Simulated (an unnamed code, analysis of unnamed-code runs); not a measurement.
# Reproducing a measured hyperfine coupling: H centre (neutral interstitial F) in CaF2

Subject: H centre (neutral interstitial F) in CaF2. Wanted: its hyperfine coupling, in one set-up (PBE, 96-site cell, measured lattice, 420 eV, k: the single point 1/4 1/4 1/4 then 2x2x2 shifted 0.5 0.5 0.5). The model is a cell of 96 host atoms with 1 F put in. The isotropic coupling follows from the spin density at the nucleus, the nuclear g-factor and the total spin. The measured lattice removes the functional's error in the volume.

What was measured. 19F on the interstitial side, contact part, printed as 230 G: 644.6 MHz, by EPR (spin resonance) (quoted in “Geometry and charge distribution of H centres in the fluorite structure”, 1981, S Parker, K S Song, C R A Catlow and A M Stoneham, quoting earlier work (1974)). 19F on the lattice side, contact part, printed as 221 G: 619.4 MHz, by EPR (spin resonance) (quoted in “Geometry and charge distribution of H centres in the fluorite structure”, 1981, S Parker, K S Song, C R A Catlow and A M Stoneham, quoting earlier work (1974)).

Calculated with the unnamed code; plane-wave PAW DFT, PBE; relaxation of all atoms of a defect supercell.

## 1. Starting point

The cell holds 97 atoms: 32 Ca and 65 F. Its edges and angles: a = 10.924 Å, b = 10.924 Å, c = 10.924 Å, α = 90.0°, β = 90.0°, γ = 90.0°. It derives from CaF2 (space group Fm-3m). Nearest the centre at fractional (0.333, 0.333, 0.333): F97 at 0.80 Å, F12 at 1.15 Å, Ca27 at 2.23 Å, Ca16 at 2.23 Å, Ca50 at 2.23 Å, F6 at 2.36 Å, F7 at 2.36 Å, F8 at 2.36 Å.

The host's primitive cell comes from a first run (plane-wave PAW DFT, PBE; relaxation of the host's atoms at the measured cell): vectors of 3.862, 3.862 and 3.862 Å. That is 13.58 Å³ an atom. The supercell is built on it.

## 2. Relaxation, charge 0

Every later number rests on the structure around the defect, so the atoms are relaxed at the host's lattice first.

relax/input.yaml

```yaml
relax:
  f_tol: 0.02
  max_steps: 80
  escape_saddle: false
crystal:
  lattice:
    - [10.924, 0.0, 0.0]
    - [0.0, 10.924, 0.0]
    - [0.0, 0.0, 10.924]
  atoms:
    - { symbol: Ca, position: [0.0, 0.0, 0.0] }
    - { symbol: Ca, position: [0.0, 0.25, 0.25] }
    - { symbol: Ca, position: [0.25, 0.0, 0.25] }
    - { symbol: Ca, position: [0.25, 0.25, 0.0] }
    - { symbol: F, position: [0.125, 0.125, 0.125] }
    - { symbol: F, position: [0.125, 0.375, 0.375] }
    - { symbol: F, position: [0.375, 0.125, 0.375] }
    - { symbol: F, position: [0.375, 0.375, 0.125] }
    - { symbol: F, position: [0.125, 0.125, 0.375] }
    - { symbol: F, position: [0.125, 0.375, 0.125] }
    - { symbol: F, position: [0.375, 0.125, 0.125] }
    - { symbol: F, position: [0.393500549, 0.393500549, 0.393500549] }
[... 3 atom lines left out ...]
    - { symbol: Ca, position: [0.25, 0.25, 0.5] }
    - { symbol: F, position: [0.125, 0.125, 0.625] }
[... 2 atom lines left out ...]
    - { symbol: F, position: [0.375, 0.375, 0.625] }
[... 1 atom line left out ...]
    - { symbol: F, position: [0.125, 0.375, 0.625] }
    - { symbol: F, position: [0.375, 0.125, 0.625] }
    - { symbol: F, position: [0.375, 0.375, 0.875] }
[... 2 atom lines left out ...]
    - { symbol: Ca, position: [0.25, 0.5, 0.25] }
[... 1 atom line left out ...]
    - { symbol: F, position: [0.125, 0.625, 0.125] }
[... 1 atom line left out ...]
    - { symbol: F, position: [0.375, 0.625, 0.375] }
[... 1 atom line left out ...]
    - { symbol: F, position: [0.125, 0.625, 0.375] }
[... 1 atom line left out ...]
    - { symbol: F, position: [0.375, 0.625, 0.125] }
    - { symbol: F, position: [0.375, 0.875, 0.375] }
    - { symbol: Ca, position: [0.0, 0.5, 0.5] }
[... 1 atom line left out ...]
    - { symbol: Ca, position: [0.25, 0.5, 0.75] }
    - { symbol: Ca, position: [0.25, 0.75, 0.5] }
    - { symbol: F, position: [0.125, 0.625, 0.625] }
[... 5 atom lines left out ...]
    - { symbol: F, position: [0.375, 0.625, 0.625] }
[... 2 atom lines left out ...]
    - { symbol: Ca, position: [0.5, 0.25, 0.25] }
[... 2 atom lines left out ...]
    - { symbol: F, position: [0.625, 0.125, 0.125] }
    - { symbol: F, position: [0.625, 0.375, 0.375] }
[... 2 atom lines left out ...]
    - { symbol: F, position: [0.625, 0.125, 0.375] }
    - { symbol: F, position: [0.625, 0.375, 0.125] }
[... 1 atom line left out ...]
    - { symbol: F, position: [0.875, 0.375, 0.375] }
    - { symbol: Ca, position: [0.5, 0.0, 0.5] }
    - { symbol: Ca, position: [0.5, 0.25, 0.75] }
[... 1 atom line left out ...]
    - { symbol: Ca, position: [0.75, 0.25, 0.5] }
[... 5 atom lines left out ...]
    - { symbol: F, position: [0.625, 0.375, 0.625] }
[... 2 atom lines left out ...]
    - { symbol: Ca, position: [0.5, 0.5, 0.0] }
    - { symbol: Ca, position: [0.5, 0.75, 0.25] }
    - { symbol: Ca, position: [0.75, 0.5, 0.25] }
[... 1 atom line left out ...]
    - { symbol: F, position: [0.625, 0.625, 0.125] }
[... 3 atom lines left out ...]
    - { symbol: F, position: [0.625, 0.625, 0.375] }
[... 3 atom lines left out ...]
    - { symbol: Ca, position: [0.5, 0.5, 0.5] }
[... 11 atom lines left out ...]
    - { symbol: F, position: [0.290438, 0.290438, 0.290438] }
basis:
  ecutwfc: 420
  xc_grid: 2
hamiltonian:
  xc: pbe
kpoints:
  mp_grid: { grid: [1, 1, 1], shift: [0.25, 0.25, 0.25] }
magnetization:
  spin_polarized: true
  initial_magnetization: 1
  spin_locking: { lock_magnetization: hard }
scf:
  occupations: { method: fermi_dirac, width: 0.01 }
  max_iter: 120
output:
  forces: true
checkpoint:
  write: "../relax.run"
  compress: false
  write_wavefunctions: true
  write_every: 100000
```

Launch:

```
$ dft run input.yaml --threads 2 --pin off --max-ram 4710MiB --backend cpu --events-out ev --progress --plain --runs-dir out
```

Numbers of over 12 decimals in the logs are rounded to 6 here.

What it wrote:

```text
[... repeated set-up lines and file paths are left out, and long positions are rounded to six places ...]
Engine: dft, x86_64-unknown-linux-gnu
Pseudopotentials: kind: paw
Pseudopotential: Ca, paw, valence charge 10, recommended cutoff 420 eV (normal), Ca.paw
Pseudopotential: F, paw, valence charge 7, recommended cutoff 420 eV (normal), F.paw
Functional definition: PBE
  parameter kappa = 0.804
  parameter beta = 0.066725
  exchange = pbe_x(kappa = kappa, mu = beta*pi^2/3)
  correlation = pbe_c(beta = beta)
Crystal: 97 atoms, lattice volume = 1303.602 Å³
Basis set: ecut = 420 eV, 25533 PW (Γ), exchange–correlation on 150×150×150 points (8 copies of the dense FFT grid, shifted against one another)
Bands: 485, of which v1, the nominal top of the filled ones, is band 388 counted from 1 (387 counted from 0)
Symmetry: 6 space group operations
Space group: R3m (ITA 160), of the structure as read, at distance tolerance 1.1e-4 Å
Magnetic group: BNS 160.65 (UNI 1295), of the structure as read, at distance tolerance 1.1e-4 Å
k-points: 1
Non-local potential: Ca, projectors of the file, l = 0: 3, l = 1: 2, l = 2: 2
Non-local potential: F, projectors of the file, l = 0: 2, l = 1: 2, l = 2: 1
PAW form: soft (Blöchl's): semilocal exchange-correlation on the pseudo side does not see the compensation charge
PAW one-centre angular grid: Ca, 110 points (default); XC on 64 Gauss nodes
PAW one-centre angular grid: F, 110 points (default); XC on 64 Gauss nodes
Initial density: superposition of atomic densities (chi_scale 0.1, normalization cell, long waves kept (reshape's long-wave potential 0.35 eV rms))
Starting moments: Σ|m| = 1 μB on 97 of 97 sites
Initial wavefunctions: pseudopotential atomic-orbital guess
Functional: x = pbe(κ = 0.804, μ = 0.219515), c = pbe(β = 0.066725)
SCF iter   1: F=—  HF=-110976.241808 eV  |F-HF|=—  |Δ(HF+E_count)|=         —  Δρ=8.24e-2 (↑7.92e-2 ↓8.24e-2)  dr2=3.45e2  dr2_m=8.94e-1  M=1.000 μB ∫|m|=1.089 μB  β_m=0.30  ethr=3.10e-3  ⟨swp⟩=10.0  Hψ=5396  notcnv=0  defer=10
preconditioner: auto → Resta (q_TF=auto, 2.502 Å⁻¹)  ε∞=4.2  [insulator: Δε(μ)=0.570 eV  Ē_g=15.427 eV  σ=0.010 eV  W_gap=1.00  n_scr=340 (ndim 8)  ℏωp=27.4 eV  f_vac=0.000  D(μ)=0.00/eV (n_scr^D=0)  ε∞_Penn≈4.2]
spin=Collinear: Resta preconditioning applied to the charge; magnetization (m = ρ↑ − ρ↓) channel mixes plain (no charge-response kernel on spin).
SCF iter   2: F=—  HF=-110899.652942 eV  |F-HF|=—  |Δ(HF+E_count)|=    7.66e1  Δρ=2.94e-2 (↑2.75e-2 ↓2.94e-2)  dr2=5.92e1  dr2_m=7.01e-1  M=1.000 μB ∫|m|=1.086 μB  β_m=0.37  ethr=3.10e-3  ⟨swp⟩=4.0  Hψ=1944  notcnv=0  defer=179
SCF iter   3: F=—  HF=-110882.714864 eV  |F-HF|=—  |Δ(HF+E_count)|=    1.69e1  Δρ=1.56e-2 (↑1.39e-2 ↓1.56e-2)  dr2=1.72e1  dr2_m=2.68e-1  M=1.000 μB ∫|m|=1.080 μB  β_m=0.58  ethr=3.10e-3  ⟨swp⟩=4.5  Hψ=1917  notcnv=0  defer=186
SCF iter   4: F=—  HF=-110877.556375 eV  |F-HF|=—  |Δ(HF+E_count)|=    5.16e0  Δρ=1.72e-2 (↑6.99e-3 ↓1.72e-2)  dr2=5.22e0  dr2_m=4.94e-1  M=1.000 μB ∫|m|=1.086 μB  β_m=0.52  ethr=2.22e-3  ⟨swp⟩=5.5  Hψ=1922  notcnv=0  defer=186
SCF iter   5: F=—  HF=-110876.980549 eV  |F-HF|=—  |Δ(HF+E_count)|=   5.76e-1  Δρ=4.15e-3 (↑3.67e-3 ↓4.15e-3)  dr2=6.20e-1  dr2_m=6.70e-3  M=1.000 μB ∫|m|=1.086 μB  β_m=0.65  ethr=6.73e-4  ⟨swp⟩=7.0  Hψ=1878  notcnv=0  defer=186
SCF iter   6: F=—  HF=-110877.160698 eV  |F-HF|=—  |Δ(HF+E_count)|=   1.80e-1  Δρ=1.99e-3 (↑1.65e-3 ↓1.99e-3)  dr2=1.50e-1  dr2_m=1.06e-3  M=1.000 μB ∫|m|=1.089 μB  β_m=0.60  ethr=8.00e-5  ⟨swp⟩=8.0  Hψ=2445  notcnv=0  defer=186
SCF iter   7: F=—  HF=-110877.199704 eV  |F-HF|=—  |Δ(HF+E_count)|=   3.90e-2  Δρ=6.94e-4 (↑5.26e-4 ↓6.94e-4)  dr2=2.00e-2  dr2_m=5.41e-4  M=1.000 μB ∫|m|=1.087 μB  β_m=0.77  ethr=1.94e-5  ⟨swp⟩=5.5  Hψ=1707  notcnv=0  defer=188
SCF iter   8: F=—  HF=-110877.241111 eV  |F-HF|=—  |Δ(HF+E_count)|=   4.14e-2  Δρ=4.21e-4 (↑3.50e-4 ↓4.21e-4)  dr2=5.42e-3  dr2_m=7.45e-5  M=1.000 μB ∫|m|=1.087 μB  β_m=0.73  ethr=2.58e-6  ⟨swp⟩=4.5  Hψ=1699  notcnv=0  defer=186
SCF iter   9: F=—  HF=-110877.242197 eV  |F-HF|=—  |Δ(HF+E_count)|=   1.09e-3  Δρ=1.68e-4 (↑1.33e-4 ↓1.68e-4)  dr2=9.61e-4  dr2_m=1.14e-5  M=1.000 μB ∫|m|=1.087 μB  β_m=0.69  ethr=7.00e-7  ⟨swp⟩=4.0  Hψ=1676  notcnv=0  defer=186
SCF iter  10: F=—  HF=-110877.242897 eV  |F-HF|=—  |Δ(HF+E_count)|=   7.00e-4  Δρ=9.07e-5 (↑3.34e-5 ↓9.07e-5)  dr2=7.09e-5  dr2_m=2.66e-5  M=1.000 μB ∫|m|=1.087 μB  β_m=0.84  ethr=1.24e-7  ⟨swp⟩=3.5  Hψ=1606  notcnv=0  defer=185
SCF iter  11: F=—  HF=-110877.243082 eV  |F-HF|=—  |Δ(HF+E_count)|=   1.85e-4  Δρ=2.64e-5 (↑1.55e-5 ↓2.64e-5)  dr2=1.16e-5  dr2_m=1.40e-6  M=1.000 μB ∫|m|=1.087 μB  β_m=0.80  ethr=9.15e-9  ⟨swp⟩=3.5  Hψ=1606  notcnv=0  defer=185
SCF iter  12: F=-110877.243091 eV  HF=-110877.243093 eV  |F-HF|=1.87e-6  |Δ(HF+E_count)|=   1.06e-5  Δρ=1.16e-5 (↑1.02e-5 ↓1.16e-5)  dr2=3.29e-6  dr2_m=9.01e-8  M=1.000 μB ∫|m|=1.087 μB  ethr=1.29e-9  ⟨swp⟩=3.0  Hψ=2438  notcnv=0
SCF 1 converged in 12 iterations: F = -110877.243091 eV  dr2 = 3.29e-6
  greatest PAW one-centre occupation: 0.996 electrons in one spin orbital (limit 2), on the Ca atom at site 84 (counted from 0), in its partial waves of l = 0
relax step   1: F+E_penalty+E_count = -110877.24309112 eV  Δ(F+E_penalty+E_count) = +0.000e0 eV  max|allowed force component| = 1.442e0 eV/Å  Δτ_max = 0.0000 Å  (12 SCF iters, dr2 threshold 1.00e-5 eV, accepted)
[... the SCF cycles and remarks between the steps are left out from here to the last step ...]
relax step   2: F+E_penalty+E_count = -110877.81759562 eV  Δ(F+E_penalty+E_count) = -5.745e-1 eV  max|allowed force component| = 7.361e-1 eV/Å  Δτ_max = 0.1746 Å  (6 SCF iters, dr2 threshold 1.00e-4 eV, accepted)
relax step   3: F+E_penalty+E_count = -110878.04547126 eV  Δ(F+E_penalty+E_count) = -2.279e-1 eV  max|allowed force component| = 4.384e-1 eV/Å  Δτ_max = 0.2000 Å  (8 SCF iters, dr2 threshold 3.39e-5 eV, accepted)
relax step   4: F+E_penalty+E_count = -110878.13713105 eV  Δ(F+E_penalty+E_count) = -9.166e-2 eV  max|allowed force component| = 1.226e-1 eV/Å  Δτ_max = 0.1954 Å  (8 SCF iters, dr2 threshold 5.01e-5 eV, accepted)
relax step   5: F+E_penalty+E_count = -110878.15834809 eV  Δ(F+E_penalty+E_count) = -2.122e-2 eV  max|allowed force component| = 3.777e-2 eV/Å  Δτ_max = 0.0744 Å  (9 SCF iters, dr2 threshold 1.18e-6 eV, accepted)
relax step   6: F+E_penalty+E_count = -110878.14138900 eV  Δ(F+E_penalty+E_count) = +1.696e-2 eV  max|allowed force component| = 1.127e-1 eV/Å  Δτ_max = 0.0922 Å  (10 SCF iters, rejected (line search))
relax step   7: F+E_penalty+E_count = -110878.16533543 eV  Δ(F+E_penalty+E_count) = -6.987e-3 eV  max|allowed force component| = 1.818e-2 eV/Å  Δτ_max = 0.0391 Å  (10 SCF iters, accepted)
SCF iter   1: F=—  HF=-110878.168979 eV  |F-HF|=—  |Δ(HF+E_count)|=         —  Δρ=1.04e-3 (↑2.45e-4 ↓1.04e-3)  dr2=8.33e-3  dr2_m=3.20e-3  M=1.000 μB ∫|m|=1.091 μB  β_m=0.30  ethr=3.64e-6  ⟨swp⟩=6.0  Hψ=2471  notcnv=0  defer=186
SCF iter   2: F=—  HF=-110878.169167 eV  |F-HF|=—  |Δ(HF+E_count)|=   1.87e-4  Δρ=6.04e-4 (↑2.07e-4 ↓6.04e-4)  dr2=1.30e-3  dr2_m=1.12e-3  M=1.000 μB ∫|m|=1.091 μB  β_m=0.37  ethr=1.07e-6  ⟨swp⟩=2.0  Hψ=1789  notcnv=0  defer=186
SCF iter   3: F=—  HF=-110878.169826 eV  |F-HF|=—  |Δ(HF+E_count)|=   6.59e-4  Δρ=3.57e-4 (↑9.39e-5 ↓3.57e-4)  dr2=5.93e-4  dr2_m=4.18e-4  M=1.000 μB ∫|m|=1.091 μB  β_m=0.49  ethr=1.68e-7  ⟨swp⟩=2.0  Hψ=1448  notcnv=0  defer=186
SCF iter   4: F=—  HF=-110878.170200 eV  |F-HF|=—  |Δ(HF+E_count)|=   3.74e-4  Δρ=6.80e-5 (↑2.33e-5 ↓6.80e-5)  dr2=5.19e-5  dr2_m=1.28e-5  M=1.000 μB ∫|m|=1.091 μB  β_m=0.47  ethr=7.65e-8  ⟨swp⟩=2.0  Hψ=1496  notcnv=0  defer=186
SCF iter   5: F=—  HF=-110878.166013 eV  |F-HF|=—  |Δ(HF+E_count)|=   4.19e-3  Δρ=2.96e-5 (↑1.44e-5 ↓2.96e-5)  dr2=7.99e-6  dr2_m=2.57e-6  M=1.000 μB ∫|m|=1.091 μB  β_m=0.56  ethr=6.70e-9  ⟨swp⟩=2.0  Hψ=1495  notcnv=0  defer=186
SCF iter   6: F=—  HF=-110878.166014 eV  |F-HF|=—  |Δ(HF+E_count)|=   1.05e-6  Δρ=1.10e-5 (↑4.40e-6 ↓1.10e-5)  dr2=1.24e-6  dr2_m=4.04e-7  M=1.000 μB ∫|m|=1.091 μB  β_m=0.64  ethr=1.03e-9  ⟨swp⟩=2.0  Hψ=1495  notcnv=0  defer=186
SCF iter   7: F=—  HF=-110878.166014 eV  |F-HF|=—  |Δ(HF+E_count)|=   2.30e-7  Δρ=4.28e-6 (↑1.92e-6 ↓4.28e-6)  dr2=2.93e-7  dr2_m=4.79e-8  M=1.000 μB ∫|m|=1.091 μB  β_m=0.62  ethr=1.60e-10  ⟨swp⟩=2.0  Hψ=1495  notcnv=0  defer=186
SCF iter   8: F=-110878.166014 eV  HF=-110878.166014 eV  |F-HF|=6.84e-9  |Δ(HF+E_count)|=   1.09e-8  Δρ=6.75e-7 (↑5.21e-7 ↓6.75e-7)  dr2=1.07e-8  dr2_m=7.95e-10  M=1.000 μB ∫|m|=1.091 μB  ethr=1.29e-11  ⟨swp⟩=3.5  Hψ=2465  notcnv=0
SCF 8 converged in 8 iterations: F = -110878.166014 eV  dr2 = 1.07e-8
relax step   8: F+E_penalty+E_count = -110878.16601424 eV  Δ(F+E_penalty+E_count) = -6.788e-4 eV  max|allowed force component| = 1.607e-2 eV/Å  Δτ_max = 0.0135 Å  (8 SCF iters, accepted)
NSCF: frozen V_eff on 1 k-points
the band table was solved once a step of the walk had ended and its energy, with any forces and stress, was formed, with the checks that follow a solve (3682 applications of the Hamiltonian). They found nothing against the state; [...]
SCF converged after 8 iterations
Stability checked in part: among states of this total moment the steps that led to this state did not find it unstable. No probe was made; neither looks for a lower state of another moment (fixed_total_moment; see scf.lower_state_search)
Magnetization: 1.0000 μB (388.0000 up, 387.0000 down)
Absolute magnetization: 1.0929 μB (∫|ρ↑−ρ↓|, with the PAW one-centre terms)
Spin contamination: 0.0020 ħ² per cell (⟨S²⟩ above its minimum at these occupations)
Per-site moments (μB) at R_I (Å): [(0.000648686, 0.969333), (-0.000516333, 0.966343), (-0.000516333, 0.966343), [... 94 left out ...]
Free energy (F): -110878.166014 eV
Harris-Foulkes:  -110878.166014 eV  (|F-HF|=6.84e-9)
Internal energy: -110878.166014 eV  (E = F + TS)
E sigma→0 (E₀):  -110878.166014 eV
Fermi energy:    3.623725 (↑ 7.206664, ↓ 3.623723) eV
--- Per-component energies (eV) ---
  E_band       = -5955.450175
  E_kinetic    = 22414.231183
  E_local      = -57634.461272  (includes V_loc(G=0)·N_el)
  E_nonlocal   = 6799.489567
  E_hartree    = 20523.725990
  E_xc         = -9648.725640
  E_vxc        = -12217.168244  (∫ρ·V_xc dr)
  E_paw        = -40506.902156  (= ΣΔE_a)
  E_vpaw       = -6365.127195  (= ΣTr[D̂ρ^β])
  E_aug_tail   = 0.133518  (compensation charges beyond the density's cutoff)
  E_ewald      = -52825.657203
  E_smearing   = -0.000000  (= −TS)
  E_closure    = -0.000000  (closes the sum)
  Σ components = -110878.166014   (vs F -110878.166014, Δ=0.00e0)
--- Forces (eV/Å), atoms counted from 1 ---
  atom   1  Ca     0.00091023     0.00091023     0.00091023
  atom   2  Ca     0.00126920    -0.00167331    -0.00167331
  [... 3 atoms left out ...]
  atom   6  F      0.00085310    -0.00443247    -0.00443247
  atom   7  F     -0.00443247     0.00085310    -0.00443247
  atom   8  F     -0.00443247    -0.00443247     0.00085310
  atom   9  F     -0.00379468    -0.00379468     0.00307899
  [... 2 atoms left out ...]
  atom  12  F      0.01435982     0.01435982     0.01435982
  [... 3 atoms left out ...]
  atom  16  Ca     0.00724600     0.00724600    -0.00632598
  [... 10 atoms left out ...]
  atom  27  Ca     0.00724600    -0.00632598     0.00724600
  [... 22 atoms left out ...]
  atom  50  Ca    -0.00632598     0.00724600     0.00724600
  [... 34 atoms left out ...]
  atom  85  Ca    -0.01607303    -0.01607303    -0.01607303
  [... 11 atoms left out ...]
  atom  97  F     -0.01210070    -0.01210070    -0.01210070
  max |Σ_I F_I| component: 2.16e-5 eV/Å
--- Band table (eV) ---
  k-point 0 ↑: bands = ["-32.7307", "-32.7221", "-32.7221", "-32.6958", [... 477 left out ...] "13.4872", "13.4932", "13.4932", "13.5582"]
  k-point 0 ↓: bands = ["-32.7316", "-32.7232", "-32.7232", "-32.6965", [... 477 left out ...] "13.4917", "13.4944", "13.4944", "13.5584"]
--- Relaxed structure (8 steps of the walk, 7 accepted, 0 SCFs on fresh bases) ---
  F+E_penalty+E_count = -110878.16601424 eV   max|allowed force component| = 1.607e-2 eV/Å
  atoms:
    - { symbol: Ca, position: [0.000753, 0.000753, 0.000753] }
    - { symbol: Ca, position: [0.001833, 0.253780, 0.253780] }
    [... 3 atoms left out ...]
    - { symbol: F, position: [0.114985, 0.382592, 0.382592] }
    - { symbol: F, position: [0.382592, 0.114985, 0.382592] }
    - { symbol: F, position: [0.382592, 0.382592, 0.114985] }
    - { symbol: F, position: [0.119474, 0.119474, 0.382178] }
    [... 2 atoms left out ...]
    - { symbol: F, position: [0.370256, 0.370256, 0.370256] }
    [... 3 atoms left out ...]
    - { symbol: Ca, position: [0.245628, 0.245628, 0.499345] }
    [... 10 atoms left out ...]
    - { symbol: Ca, position: [0.245628, 0.499345, 0.245628] }
    [... 22 atoms left out ...]
    - { symbol: Ca, position: [0.499345, 0.245628, 0.245628] }
    [... 34 atoms left out ...]
    - { symbol: Ca, position: [0.503510, 0.503510, 0.503510] }
    [... 11 atoms left out ...]
    - { symbol: F, position: [0.257934, 0.257934, 0.257934] }
```

Wall time 14 min (2 threads of Intel Xeon Platinum 8375C at 2.90GHz (Ice Lake), shared host); peak memory 3.9 GiB.

[end of part 1 of 2]

[Logs are printed without paths, hosts, clocks, repeated set-up lines and the standing remarks that a program may print on its own settings, such as how far it seeks lower states.]

[Hosts, paths, dates, database ids (printed as entryN), source tags and the programs' standing remarks are cut or masked in the printed files.]

[For some hosts the program warned that the k-mesh of the response run may be too coarse for force constants and the static dielectric constant; such warnings are not shown here.]
